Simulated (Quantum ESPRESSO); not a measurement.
# Moments of EuNbO3 from a parallel start

Does EuNbO3 keep a moment from a parallel start?

Calculated with Quantum ESPRESSO 7.5; PBE with U = 3.6 eV on Eu f (atomic projectors); plane waves with SSSP 1.3 efficiency PBE potentials, no spin-orbit coupling.

The database entry behind the starting cell lists a temperature of 500 K, so it need not match the best structure at ambient conditions.

## 1. Set-up

The structure is cubic, space group Pm-3m (No. 221). Conventional cell: a = 4.028 Å, b = 4.028 Å, c = 4.028 Å, α = 90.00°, β = 90.00°, γ = 90.00°. Nearest to Eu lie 12 O at 2.85 Å. Nearest to Nb lie 6 O at 2.01 Å. O has 2 Nb at 2.01 Å and 4 Eu at 2.85 Å nearest. Farther neighbours and most contacts between anions are not listed.

Structure file:

```cif
data_structure
_symmetry_space_group_name_H-M 'P 1'
_symmetry_Int_Tables_number 1
_cell_length_a 4.0275
_cell_length_b 4.0275
_cell_length_c 4.0275
_cell_angle_alpha 90.000
_cell_angle_beta 90.000
_cell_angle_gamma 90.000
_cell_volume 65.33
loop_
_atom_site_label
_atom_site_type_symbol
_atom_site_fract_x
_atom_site_fract_y
_atom_site_fract_z
_atom_site_occupancy
Eu1 Eu 0.50000 0.50000 0.50000 1
Nb2 Nb 0.00000 0.00000 0.00000 1
O3 O 0.50000 0.00000 0.00000 1
O4 O 0.00000 0.50000 0.00000 1
O5 O 0.00000 0.00000 0.50000 1
```

The cell comes from the Crystallography Open Database.

## 2. Start 1: ferro +

The signs are those of the starting moments on the seeded atoms, the atoms that are given a moment.

File pw.in:

```
&CONTROL
  calculation = 'scf'
  prefix = 'pwscf'
  outdir = './tmp'
  pseudo_dir = './pseudo'
  disk_io = 'nowf'
/
&SYSTEM
  ibrav = 0
  nat = 5
  ntyp = 3
  ecutwfc = 55
  ecutrho = 440
  nbnd = 37
  occupations = 'smearing'
  smearing = 'fd'
  degauss = 0.00073499
  nspin = 2
  starting_magnetization(1) = 0.4118
  starting_magnetization(2) = 0
  starting_magnetization(3) = 0
/
&ELECTRONS
  conv_thr = 1d-08
  electron_maxstep = 150
  mixing_beta = 0.3
/
ATOMIC_SPECIES
Eu    151.9640 Eu.paw.z_17.atompaw.wentzcovitch.v1.2.upf
Nb     92.9064 Nb.pbe-spn-kjpaw_psl.0.3.0.UPF
O      15.9990 O.pbe-n-kjpaw_psl.0.1.UPF
CELL_PARAMETERS bohr
   7.6109286587    0.0000000000    0.0000000000
   0.0000000000    7.6109286587    0.0000000000
   0.0000000000    0.0000000000    7.6109286587
ATOMIC_POSITIONS crystal
Eu      0.5000000000    0.5000000000    0.5000000000
Nb      0.0000000000    0.0000000000    0.0000000000
O       0.5000000000    0.0000000000    0.0000000000
O       0.0000000000    0.5000000000    0.0000000000
O       0.0000000000    0.0000000000    0.5000000000
K_POINTS automatic
6 6 6 0 0 0
HUBBARD {atomic}
U Eu-4f 3.6000
```

Started as:

```bash
$ OMP_NUM_THREADS=1 mpirun -n 2 pw.x -nk 2 -in pw.in > pw.out
```

Log:

```text
Program PWSCF v.7.5 starts

     file Eu.paw.z_17.atompaw.wentzcovitch.v1.2.upf: wavefunction(s)  6S 0P 5D 0D 4F 0F renormalized
     file Nb.pbe-spn-kjpaw_psl.0.3.0.UPF: wavefunction(s)  4S 4P renormalized
     file O.pbe-n-kjpaw_psl.0.1.UPF: wavefunction(s)  2P renormalized
     Message from routine setup:
     using ibrav=0 with symmetry is DISCOURAGED, use correct ibrav instead

     K-points division:     npool     =       2
     Subspace diagonalization in iterative solution of the eigenvalue problem:

     G-vector sticks info
     --------------------
     sticks:   dense  smooth     PW     G-vecs:    dense   smooth      PW
     Sum        2025    1005    301                68699    24207    3959

     Using Slab Decomposition

     bravais-lattice index     =            0
     lattice parameter (alat)  =       7.6109  a.u.
     unit-cell volume          =     440.8724 (a.u.)^3
     number of atoms/cell      =            5
     number of atomic types    =            3
     number of electrons       =        48.00
     number of Kohn-Sham states=           37
     kinetic-energy cutoff     =      55.0000  Ry
     charge density cutoff     =     440.0000  Ry
     scf convergence threshold =      1.0E-08
     mixing beta               =       0.3000
     number of iterations used =            8  plain     mixing
     Exchange-correlation= SLA  PW   PBX  PBC
                           (   1   4   3   4   0   0   0)
     Hubbard projectors: atomic
     Hubbard parameters of DFT+U (Dudarev formulation) in eV:
     U(Eu-4f) =  3.6000

     Internal variables: lda_plus_u =T, lda_plus_u_kind = 0

     Internal variables: orbital_resolved =F, hub_pot_fix =F, apply_U = F

     celldm(1)=   7.610929  celldm(2)=   0.000000  celldm(3)=   0.000000
     celldm(4)=   0.000000  celldm(5)=   0.000000  celldm(6)=   0.000000

     crystal axes: (cart. coord. in units of alat)
               a(1) = (   1.000000   0.000000   0.000000 )
               a(2) = (   0.000000   1.000000   0.000000 )
               a(3) = (   0.000000   0.000000   1.000000 )

     reciprocal axes: (cart. coord. in units 2 pi/alat)
               b(1) = (  1.000000  0.000000  0.000000 )
               b(2) = (  0.000000  1.000000  0.000000 )
               b(3) = (  0.000000  0.000000  1.000000 )

     PseudoPot. # 1 for Eu read from file:
     Eu.paw.z_17.atompaw.wentzcovitch.v1.2.upf
     Pseudo is Projector augmented-wave + core cor, Zval = 17.0
     Generated using ATOMPAW code
     Shape of augmentation charge: BESSEL
     Using radial grid of 1109 points,  8 beta functions with:
                l(1) =   0
                l(2) =   0
                l(3) =   1
                l(4) =   1
                l(5) =   2
                l(6) =   2
                l(7) =   3
                l(8) =   3
     Q(r) pseudized with 0 coefficients

     PseudoPot. # 2 for Nb read from file:
     Nb.pbe-spn-kjpaw_psl.0.3.0.UPF
     Pseudo is Projector augmented-wave + core cor, Zval = 13.0
     Generated using "atomic" code by A. Dal Corso  v.5.0.99 svn rev. 10869
     Shape of augmentation charge: PSQ
     Using radial grid of 1227 points,  6 beta functions with:
                l(1) =   0
                l(2) =   0
                l(3) =   1
                l(4) =   1
                l(5) =   2
                l(6) =   2
     Q(r) pseudized with 0 coefficients

     PseudoPot. # 3 for O  read from file:
     O.pbe-n-kjpaw_psl.0.1.UPF
     Pseudo is Projector augmented-wave + core cor, Zval =  6.0
     Generated using "atomic" code by A. Dal Corso  v.5.0.99 svn rev. 10869
     Shape of augmentation charge: BESSEL
     Using radial grid of 1095 points,  4 beta functions with:
                l(1) =   0
                l(2) =   0
                l(3) =   1
                l(4) =   1
     Q(r) pseudized with 0 coefficients

     atomic species   valence    mass     pseudopotential
     Eu               17.00   151.96400     Eu( 1.00)
     Nb               13.00    92.90640     Nb( 1.00)
     O                 6.00    15.99900     O ( 1.00)

     Starting magnetic structure
     atomic species   magnetization
     Eu              0.412
     Nb              0.000
     O               0.000

     48 Sym. Ops., with inversion, found

   Cartesian axes

     site n.     atom                  positions (alat units)
         1        Eu     tau(   1) = (   0.5000000   0.5000000   0.5000000  )
         2        Nb     tau(   2) = (   0.0000000   0.0000000   0.0000000  )
         3        O      tau(   3) = (   0.5000000   0.0000000   0.0000000  )
         4        O      tau(   4) = (   0.0000000   0.5000000   0.0000000  )
         5        O      tau(   5) = (   0.0000000   0.0000000   0.5000000  )

     number of k points=    20  Fermi-Dirac smearing, width (Ry)=  0.0007
                       cart. coord. in units 2pi/alat
        k(    1) = (   0.0000000   0.0000000   0.0000000), wk =   0.0046296
        k(    2) = (   0.0000000   0.0000000   0.1666667), wk =   0.0277778
        k(    3) = (   0.0000000   0.0000000   0.3333333), wk =   0.0277778
        k(    4) = (   0.0000000   0.0000000  -0.5000000), wk =   0.0138889
        k(    5) = (   0.0000000   0.1666667   0.1666667), wk =   0.0555556
        [... 15 further k-points ...]

     Dense  grid:    68699 G-vectors     FFT dimensions: (  54,  54,  54)

     Smooth grid:    24207 G-vectors     FFT dimensions: (  36,  36,  36)

     Check: negative core charge=   -0.000001
     Generating pointlists ...
     new r_m :   0.2917 (alat units)  2.2200 (a.u.) for type    1
     new r_m :   0.2063 (alat units)  1.5698 (a.u.) for type    2
     new r_m :   0.2063 (alat units)  1.5698 (a.u.) for type    3

     Initial potential from superposition of free atoms

     starting charge      47.9932, renormalised to      48.0000

     STARTING HUBBARD OCCUPATIONS:

     =================== HUBBARD OCCUPATIONS ===================
     ------------------------ ATOM    1 ------------------------
     Tr[ns(  1)] (up, down, total) =   6.00000  0.00000  6.00000
     Atomic magnetic moment for atom   1 =   6.00000
     [... lines left out ...]
     Number of occupied Hubbard levels =    6.0000

     Atomic wfc used for Hubbard projectors are NOT orthogonalized

     Starting wfcs are   54 randomized atomic wfcs
     Checking if some PAW data can be deallocated...

     Self-consistent Calculation

     iteration #  1     ecut=    55.00 Ry     beta= 0.30
     Davidson diagonalization with overlap
     ethr =  1.00E-02,  avg # of iterations =  2.0

     =================== HUBBARD OCCUPATIONS ===================
     ------------------------ ATOM    1 ------------------------
     Tr[ns(  1)] (up, down, total) =   7.00088  0.32381  7.32469
     Atomic magnetic moment for atom   1 =   6.67706
     [... lines left out ...]
     Number of occupied Hubbard levels =    7.3247

     total energy              =   -1101.63367684 Ry
     estimated scf accuracy    <       2.54163997 Ry

     total magnetization       =     7.04 Bohr mag/cell
     absolute magnetization    =     7.18 Bohr mag/cell

     iteration #  2     ecut=    55.00 Ry     beta= 0.30
     Davidson diagonalization with overlap
     ethr =  5.30E-03,  avg # of iterations =  2.3

     total energy              =   -1102.15753490 Ry
     estimated scf accuracy    <       0.47419343 Ry

     total magnetization       =     6.50 Bohr mag/cell
     absolute magnetization    =     6.66 Bohr mag/cell

     iteration #  3     ecut=    55.00 Ry     beta= 0.30
     Davidson diagonalization with overlap
     ethr =  9.88E-04,  avg # of iterations =  1.9

     total energy              =   -1102.32709560 Ry
     estimated scf accuracy    <       0.15662571 Ry

     total magnetization       =     7.16 Bohr mag/cell
     absolute magnetization    =     7.34 Bohr mag/cell

     [... further iterations left out ...]

     iteration # 20     ecut=    55.00 Ry     beta= 0.30
     Davidson diagonalization with overlap
     ethr =  1.08E-09,  avg # of iterations =  2.5

     total energy              =   -1102.36993280 Ry
     estimated scf accuracy    <       0.00000005 Ry

     total magnetization       =     6.97 Bohr mag/cell
     absolute magnetization    =     7.07 Bohr mag/cell

     iteration # 21     ecut=    55.00 Ry     beta= 0.30
     Davidson diagonalization with overlap
     ethr =  1.09E-10,  avg # of iterations =  5.3

     total energy              =   -1102.36993302 Ry
     estimated scf accuracy    <       0.00000020 Ry

     total magnetization       =     6.96 Bohr mag/cell
     absolute magnetization    =     7.07 Bohr mag/cell

     iteration # 22     ecut=    55.00 Ry     beta= 0.30
     Davidson diagonalization with overlap
     ethr =  1.09E-10,  avg # of iterations =  2.4

     total energy              =   -1102.36993299 Ry
     estimated scf accuracy    <       0.00000006 Ry

     total magnetization       =     6.96 Bohr mag/cell
     absolute magnetization    =     7.07 Bohr mag/cell

     iteration # 23     ecut=    55.00 Ry     beta= 0.30
     Davidson diagonalization with overlap
     ethr =  1.09E-10,  avg # of iterations =  2.4

     Magnetic moment per site  (integrated on atomic sphere of radius R)
     atom   1 (R=0.292)  charge= 14.4236  magn=  6.8218
     atom   2 (R=0.206)  charge=  8.2091  magn= -0.0090
     atom   3 (R=0.206)  charge=  5.5734  magn= -0.0128
     atom   4 (R=0.206)  charge=  5.5734  magn= -0.0128
     atom   5 (R=0.206)  charge=  5.5734  magn= -0.0128

     End of self-consistent calculation

     =================== HUBBARD OCCUPATIONS ===================
     ------------------------ ATOM    1 ------------------------
     Tr[ns(  1)] (up, down, total) =   6.92679  0.02357  6.95036
     Atomic magnetic moment for atom   1 =   6.90322
     [... lines left out ...]
     Number of occupied Hubbard levels =    6.9504

     [... lines left out ...]
     the Fermi energy is    15.1582 ev

!    total energy              =   -1102.36993301 Ry
     total all-electron energy =     -8734.617586 Ry
     estimated scf accuracy    <          7.8E-10 Ry
     smearing contrib. (-TS)   =      -0.00006276 Ry
     internal energy E=F+TS    =   -1102.36987025 Ry

     The total energy is F=E-TS. E is the sum of the following terms:
     one-electron contribution =     -93.20165499 Ry
     hartree contribution      =      84.28428008 Ry
     xc contribution           =     -72.90464569 Ry
     ewald contribution        =    -326.84450617 Ry
     Hubbard energy            =       0.01260809 Ry
     one-center paw contrib.   =    -693.71595157 Ry

     total magnetization       =     6.96 Bohr mag/cell
     absolute magnetization    =     7.07 Bohr mag/cell

     convergence has been achieved in  23 iterations

=------------------------------------------------------------------------------=
   JOB DONE.
=------------------------------------------------------------------------------=
```

Run time: 2.1 min. Hardware: 2 MPI ranks of Arm Neoverse V2, shared host; peak memory 0.91 GiB; 4.2 min of CPU time.

Spin moment in the atom's sphere by atom:

```tsv
atom	spin moment in the atom's sphere (μB)
Eu1	6.82
Nb2	-0.01
O3	-0.01
O4	-0.01
O5	-0.01
```

Numbers from this step:

| Property | Result |
| --- | --- |
| smearing term TS | 8.54e-4 eV |
| magnetization | 6.965 μB |
| absolute magnetization | 7.071 μB |
| final state | ferromagnetic |

## 3. Run 2, typed as no spin polarisation

pw.in: that of step 2 with these lines changed.

```diff
@@ -13,3 +13,3 @@
   ecutrho = 440
-  nbnd = 37
+  nbnd = 33
   occupations = 'smearing'
@@ -17,6 +17,2 @@
   degauss = 0.00073499
-  nspin = 2
-  starting_magnetization(1) = 0.4118
-  starting_magnetization(2) = 0
-  starting_magnetization(3) = 0
 /
```

Log:

```text
[banner, memory and clock lines left out]
Program PWSCF v.7.5 starts

     file Eu.paw.z_17.atompaw.wentzcovitch.v1.2.upf: wavefunction(s)  6S 0P 5D 0D 4F 0F renormalized
     file Nb.pbe-spn-kjpaw_psl.0.3.0.UPF: wavefunction(s)  4S 4P renormalized
     file O.pbe-n-kjpaw_psl.0.1.UPF: wavefunction(s)  2P renormalized
     Message from routine setup:
     using ibrav=0 with symmetry is DISCOURAGED, use correct ibrav instead

     bravais-lattice index     =            0
     lattice parameter (alat)  =       7.6109  a.u.
     unit-cell volume          =     440.8724 (a.u.)^3
     number of atoms/cell      =            5
     number of atomic types    =            3
     number of electrons       =        48.00
     number of Kohn-Sham states=           33
     kinetic-energy cutoff     =      55.0000  Ry
     charge density cutoff     =     440.0000  Ry
     scf convergence threshold =      1.0E-08
     mixing beta               =       0.3000
     number of iterations used =            8  plain     mixing
     Exchange-correlation= SLA  PW   PBX  PBC
                           (   1   4   3   4   0   0   0)
     Hubbard projectors: atomic
     Hubbard parameters of DFT+U (Dudarev formulation) in eV:
     U(Eu-4f) =  3.6000

     Internal variables: lda_plus_u =T, lda_plus_u_kind = 0

     Internal variables: orbital_resolved =F, hub_pot_fix =F, apply_U = F

     celldm(1)=   7.610929  celldm(2)=   0.000000  celldm(3)=   0.000000
     celldm(4)=   0.000000  celldm(5)=   0.000000  celldm(6)=   0.000000

     crystal axes: (cart. coord. in units of alat)
               a(1) = (   1.000000   0.000000   0.000000 )
               a(2) = (   0.000000   1.000000   0.000000 )
               a(3) = (   0.000000   0.000000   1.000000 )

     reciprocal axes: (cart. coord. in units 2 pi/alat)
               b(1) = (  1.000000  0.000000  0.000000 )
               b(2) = (  0.000000  1.000000  0.000000 )
               b(3) = (  0.000000  0.000000  1.000000 )

     PseudoPot. # 1 for Eu read from file:
     Eu.paw.z_17.atompaw.wentzcovitch.v1.2.upf
     Pseudo is Projector augmented-wave + core cor, Zval = 17.0

     PseudoPot. # 2 for Nb read from file:
     Nb.pbe-spn-kjpaw_psl.0.3.0.UPF
     Pseudo is Projector augmented-wave + core cor, Zval = 13.0

     PseudoPot. # 3 for O  read from file:
     O.pbe-n-kjpaw_psl.0.1.UPF
     Pseudo is Projector augmented-wave + core cor, Zval =  6.0

     atomic species   valence    mass     pseudopotential
     Eu               17.00   151.96400     Eu( 1.00)
     Nb               13.00    92.90640     Nb( 1.00)
     O                 6.00    15.99900     O ( 1.00)

     48 Sym. Ops., with inversion, found

   Cartesian axes

     site n.     atom                  positions (alat units)
         1        Eu     tau(   1) = (   0.5000000   0.5000000   0.5000000  )
         2        Nb     tau(   2) = (   0.0000000   0.0000000   0.0000000  )
         3        O      tau(   3) = (   0.5000000   0.0000000   0.0000000  )
         4        O      tau(   4) = (   0.0000000   0.5000000   0.0000000  )
         5        O      tau(   5) = (   0.0000000   0.0000000   0.5000000  )

     number of k points=    20  Fermi-Dirac smearing, width (Ry)=  0.0007
                       cart. coord. in units 2pi/alat
        k(    1) = (   0.0000000   0.0000000   0.0000000), wk =   0.0092593
        k(    2) = (   0.0000000   0.0000000   0.1666667), wk =   0.0555556
        k(    3) = (   0.0000000   0.0000000   0.3333333), wk =   0.0555556
        k(    4) = (   0.0000000   0.0000000  -0.5000000), wk =   0.0277778
        k(    5) = (   0.0000000   0.1666667   0.1666667), wk =   0.1111111
        [... 15 further k-points ...]

     Dense  grid:    68699 G-vectors     FFT dimensions: (  54,  54,  54)

     Smooth grid:    24207 G-vectors     FFT dimensions: (  36,  36,  36)

     Check: negative core charge=   -0.000001

     Initial potential from superposition of free atoms

     starting charge      47.9932, renormalised to      48.0000

     STARTING HUBBARD OCCUPATIONS:

     =================== HUBBARD OCCUPATIONS ===================
     ------------------------ ATOM    1 ------------------------
     Tr[ns(  1)] =   6.00000
     [... lines left out ...]
     Number of occupied Hubbard levels =    6.0000

     Atomic wfc used for Hubbard projectors are NOT orthogonalized

     Starting wfcs are   54 randomized atomic wfcs
     Checking if some PAW data can be deallocated...

     Self-consistent Calculation

     iteration #  1     ecut=    55.00 Ry     beta= 0.30
     Davidson diagonalization with overlap
     ethr =  1.00E-02,  avg # of iterations =  2.0

     =================== HUBBARD OCCUPATIONS ===================
     ------------------------ ATOM    1 ------------------------
     Tr[ns(  1)] =   8.03969
     [... lines left out ...]
     Number of occupied Hubbard levels =    8.0397

     total energy              =   -1100.29407059 Ry
     estimated scf accuracy    <       3.40640519 Ry

     iteration #  2     ecut=    55.00 Ry     beta= 0.30
     Davidson diagonalization with overlap
     ethr =  7.10E-03,  avg # of iterations =  2.9

     total energy              =   -1099.38906744 Ry
     estimated scf accuracy    <      31.89785828 Ry

     [... further iterations left out ...]

     iteration # 23     ecut=    55.00 Ry     beta= 0.30
     Davidson diagonalization with overlap
     ethr =  3.58E-10,  avg # of iterations =  1.1

     total energy              =   -1101.71793826 Ry
     estimated scf accuracy    <       0.00000002 Ry

     iteration # 24     ecut=    55.00 Ry     beta= 0.30
     Davidson diagonalization with overlap
     ethr =  4.76E-11,  avg # of iterations =  2.7

     End of self-consistent calculation

     =================== HUBBARD OCCUPATIONS ===================
     ------------------------ ATOM    1 ------------------------
     Tr[ns(  1)] =   6.90112
     [... lines left out ...]
     Number of occupied Hubbard levels =    6.9011
     [... lines left out ...]
     the Fermi energy is    15.2475 ev

!    total energy              =   -1101.71793825 Ry
     total all-electron energy =     -8733.965592 Ry
     estimated scf accuracy    <          8.0E-09 Ry
     smearing contrib. (-TS)   =      -0.00049006 Ry
     internal energy E=F+TS    =   -1101.71744819 Ry

     The total energy is F=E-TS. E is the sum of the following terms:
     one-electron contribution =     -92.45657500 Ry
     hartree contribution      =      83.72299993 Ry
     xc contribution           =     -71.77986606 Ry
     ewald contribution        =    -326.84450617 Ry
     Hubbard energy            =       0.13129577 Ry
     one-center paw contrib.   =    -694.49079666 Ry

     convergence has been achieved in  24 iterations
```

Run time: 66 s. Hardware: 2 MPI ranks; peak memory 0.84 GiB.

This step gave:

```yaml
smearing_term_ts: 0.006668 eV
final_state: non-magnetic (no spin polarisation)
```

## 4. The states side by side

An order is kept where moments of 0.15 μB or more survive with the typed signs; meshes match where a doubled cell samples the same k points as the first cell.

Orders:

```tsv
start	final state	typed order kept	energy over the lowest (meV a seeded atom)	largest site moment (μB)	net moment (μB a cell of the first run)	mesh matched	CPU time (s)
ferro +	ferromagnetic	yes	0	6.822	6.965	yes	252.9
no spin polarisation	non-magnetic	-	8871	0	0	yes	131.3
```

(Continued in part 2 of 2.)

[Logs and program files are shortened in this print: banners, set-up blocks, solver, clock and traceback lines can be left out without a mark of their own.]

[Logs are printed without paths, hosts, clocks, repeated set-up lines and the standing remarks that a program may print on its own settings, such as how far it seeks lower states.]

[Hosts, paths, dates, database ids (printed as entryN), source tags and the programs' standing remarks are cut or masked in the printed files.]

[Where a cell is said to come from a database of computed structures, the database is the Materials Project.]
